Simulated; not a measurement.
# KBr (Fm-3m): given cell or relaxed cell?

How far does the choice of cell move the gap? The case is KBr (Fm-3m).

Main program and level: unnamed code; PBE, HSE06 and G0W0, plane waves, PAW.

Report form: the programs' logs are mostly left out.

## 1. The structure

Symmetry: Fm-3m, No. 225, cubic system. The conventional cell has a = 6.600 Å, b = 6.600 Å, c = 6.600 Å, α = 90.00°, β = 90.00°, γ = 90.00°. K has 6 Br at 3.30 Å nearest. Br has 6 K at 3.30 Å nearest. Farther neighbours and most contacts between anions are not listed.

The cell and positions come from the Crystallography Open Database and are kept as given unless a step says otherwise. The default PAW set here is soft_2. Its files were made with PBE.

## 2. PBE bands at the given cell

The cheap functional maps the bands first; the places of the edges decide which points the dearer methods must see.

This step: DFT, PBE, plane waves, PAW.

Input file input.yaml:

```yaml
crystal:
  lattice:
    - [0.0, 3.3, 3.3]
    - [3.3, 0.0, 3.3]
    - [3.3, 3.3, 0.0]
  atoms:
    - { symbol: K, position: [0.0, 0.0, 0.0] }
    - { symbol: Br, position: [0.5, 0.5, 0.5] }
kpoints:
  mp_grid: { grid: [6, 6, 6] }
  band_path:
    path:
      - [[0.0, 0.0, 0.0], [0.5, 0.0, 0.5], [0.625, 0.25, 0.625]]
      - [[0.375, 0.375, 0.75], [0.0, 0.0, 0.0], [0.5, 0.5, 0.5], [0.5, 0.25, 0.75], [0.5, 0.0, 0.5]]
    npoints: 10
hamiltonian:
  xc: pbe
scf:
  occupations: { method: fermi_dirac, width: 0.02 }
  n_extra_bands: 4
output:
  eigenvalues: true
  write_density: true
  write_potential: true
  elf: true
  volumetric_format: npy
```

Run with:

```console
> dft run input.yaml --threads 3 --pin off --max-ram 92160MiB --backend cuda --events-out ev --progress --plain --runs-dir out --devices 1 --max-vram 13GiB
```

It took 9.3 s on 1 × NVIDIA H100 80GB HBM3 (shared by 6 runs) with 3 threads of AMD EPYC 7R13 (Zen 3), shared host; peak memory 0.9 GiB.

Numbers from this step:

- filled bands: 8
- gap: 4.436 eV
- valence top at: Γ
- conduction bottom at: Γ
- least direct gap: 4.436 eV

The gap is direct, at Γ.

## 3. The relaxed cell

Cell and ions were relaxed with PBE; that run is not shown. It left this cell:

The structure is cubic, space group Fm-3m (No. 225). Conventional cell: a = 6.701 Å, b = 6.701 Å, c = 6.701 Å, α = 90.00°, β = 90.00°, γ = 90.00°. Nearest to K lie 6 Br at 3.35 Å. Nearest to Br lie 6 K at 3.35 Å. Farther neighbours and most contacts between anions are not listed.

## 4. PBE at the relaxed cell

The cell differs from the one that the last finished run ended in (a 4.667 → 4.738 Å, b 4.667 → 4.738 Å, c 4.667 → 4.738 Å).

input.yaml, the sections that differ from step 2:

```yaml
crystal:
  lattice:
    - [0.0, 3.3504491013, 3.3504491013]
    - [3.3504491013, 0.0, 3.3504491013]
    - [3.3504491013, 3.3504491013, 0.0]
  atoms:
    - { symbol: K, position: [0.0, 0.0, 0.0] }
    - { symbol: Br, position: [0.5, 0.5, 0.5] }
output:
  eigenvalues: true
# kpoints, hamiltonian, scf: as in step 2
```

Elapsed: 9.4 s, on 1 × NVIDIA H100 80GB HBM3 (shared by 6 runs) with 3 threads; peak memory 0.87 GiB; 6.9 s of CPU time.

This step gave:

```
gap                  : 4.316 eV
valence top at       : Γ
conduction bottom at : Γ
least direct gap     : 4.316 eV
```

The gap is direct, at Γ.

## 5. HSE06 at the relaxed cell

The screened hybrid is the usual rung above semilocal functionals: a quarter of exact exchange, cut off beyond a few ångström.

This step: DFT, HSE06, plane waves, PAW.

input.yaml, the sections that differ from step 4:

```yaml
kpoints:
  mp_grid: { grid: [4, 4, 4] }
  band_path:
    path:
      - [0.0, 0.0, 0.0]
      - [0.5, 0.0, 0.5]
      - [0.625, 0.25, 0.625]
      - [0.375, 0.375, 0.75]
      - [0.5, 0.5, 0.5]
      - [0.5, 0.25, 0.75]
    npoints: 1
hamiltonian:
  xc: hse06
scf:
  occupations: { method: fixed }
  n_extra_bands: 4
# crystal, output: as in step 4
```

Run time: 19 s. Hardware: 1 × NVIDIA H100 80GB HBM3 (shared by 6 runs) with 3 threads; peak memory 1 GiB; 16 s of CPU time.

This step gave:

```
gap                  : 5.473 eV
valence top at       : Γ
conduction bottom at : Γ
least direct gap     : 5.473 eV
```

The gap stands +1.16 eV against PBE.

## 6. G0W0 at the relaxed cell

Now the one-shot GW correction: screening in the RPA, then the self-energy of the levels asked for.

This step: G0W0 on PBE, plane waves, PAW.

Input file input.yaml:

```yaml
crystal:
  lattice:
    - [0.0, 3.3504491013, 3.3504491013]
    - [3.3504491013, 0.0, 3.3504491013]
    - [3.3504491013, 3.3504491013, 0.0]
  atoms:
    - { symbol: K, position: [0.0, 0.0, 0.0] }
    - { symbol: Br, position: [0.5, 0.5, 0.5] }
kpoints:
  mp_grid: { grid: [4, 4, 4] }
hamiltonian:
  xc: pbe
scf:
  occupations: { method: fixed }
gw:
  n_empty_bands: 224
  ecut_chi: 120
  qp_bands: [v2, c2]
  qp_kpoints: band_edges
  screening: { model: contour_deformation }
```

Run time: 20 s. Hardware: 1 × NVIDIA H100 80GB HBM3 (shared by 6 runs) with 3 threads; peak memory 1.1 GiB; 34 s of CPU time.

This step gave:

```
bands summed                                 : 232
RPA ε∞ on this mesh (eigenvalues)            : 2.314, 2.314, 2.314
plane waves in the screening matrix          : 229
G0W0 gap on the mesh                         : 6.830 eV
k of the valence top                         : 0, 0, 0
k of the conduction bottom                   : 0, 0, 0
starting gap on the mesh                     : 4.316 eV
least direct G0W0 gap on the computed points : 6.830 eV
```

The gap on the mesh goes from 4.32 eV to 6.83 eV, a correction of +2.51 eV. Between the two edge states, bare exchange in place of the xc potential would open the gap by 7.43 eV, and correlation takes back 4.92 eV.

## 7. G0W0 at the given cell

input.yaml, the sections that differ from step 6:

```yaml
crystal:
  lattice:
    - [0.0, 3.3, 3.3]
    - [3.3, 0.0, 3.3]
    - [3.3, 3.3, 0.0]
  atoms:
    - { symbol: K, position: [0.0, 0.0, 0.0] }
    - { symbol: Br, position: [0.5, 0.5, 0.5] }
gw:
  n_empty_bands: 214
  ecut_chi: 120
  qp_bands: [v2, c2]
  qp_kpoints: band_edges
  screening: { model: contour_deformation }
# kpoints, hamiltonian, scf: as in step 6
```

Elapsed: 15 s, on 1 × NVIDIA H100 80GB HBM3 (shared by 6 runs) with 3 threads; peak memory 1.1 GiB.

This step gave:

| Property | Result |
| --- | --- |
| bands summed | 222 |
| RPA ε∞ on this mesh (eigenvalues) | 2.365, 2.365, 2.365 |
| plane waves in the screening matrix | 181 |
| G0W0 gap on the mesh | 6.932 eV |
| k of the valence top | 0, 0, 0 |
| k of the conduction bottom | 0, 0, 0 |
| starting gap on the mesh | 4.435 eV |
| least direct G0W0 gap on the computed points | 6.932 eV |

The gap on the mesh goes from 4.44 eV to 6.93 eV, a correction of +2.50 eV. Between the two edge states, bare exchange in place of the xc potential would open the gap by 7.49 eV, and correlation takes back 4.99 eV.

## 8. Together

G0W0 rows are gaps on the mesh, lowered by the amount that the mesh misses the start's edges, a rough step that assumes the same correction there.

```csv
level,given cell (eV),relaxed cell (eV),change (eV)
PBE,4.44,4.32,−0.12
HSE06,-,5.47,-
G0W0@PBE,6.93,6.83,−0.10
```

## 9. Summary of results

| Property | Result |
| --- | --- |
| volume change | +4.7 % |
| PBE, given cell | 4.44 eV |
| PBE, relaxed cell | 4.32 eV |
| HSE06, relaxed cell | 5.47 eV |
| G0W0@PBE, relaxed cell | 6.83 eV |
| G0W0@PBE, given cell | 6.93 eV |
| known limits | not at the basis limit; no spin-orbit coupling |

**Reading.** Relaxation changes the volume by +4.7 % and the gap by −0.12 eV (PBE) and −0.10 eV (G0W0@PBE). Bands and cutoff are finite, so the gap is not at the basis limit. The miss can reach some tenths of an eV and take either sign; the mesh is an error of its own. The many-body steps are scalar-relativistic: spin-orbit coupling is not in them.

[Paths, hosts, dates, memory and timing lines, banners, echoed tables and standing remarks are left out of the program output.]

[Logs are printed without paths, hosts, clocks, repeated set-up lines and the standing remarks that a program may print on its own settings, such as how far it seeks lower states.]

[Runs of the session that timed out or met a known fault of the program may be left out.]

[Cells called generated may have been cut or substituted from an entry of the Crystallography Open Database or the Materials Project.]

[Hosts, paths, dates, database ids (printed as entryN), source tags and the programs' standing remarks are cut or masked in the printed files.]
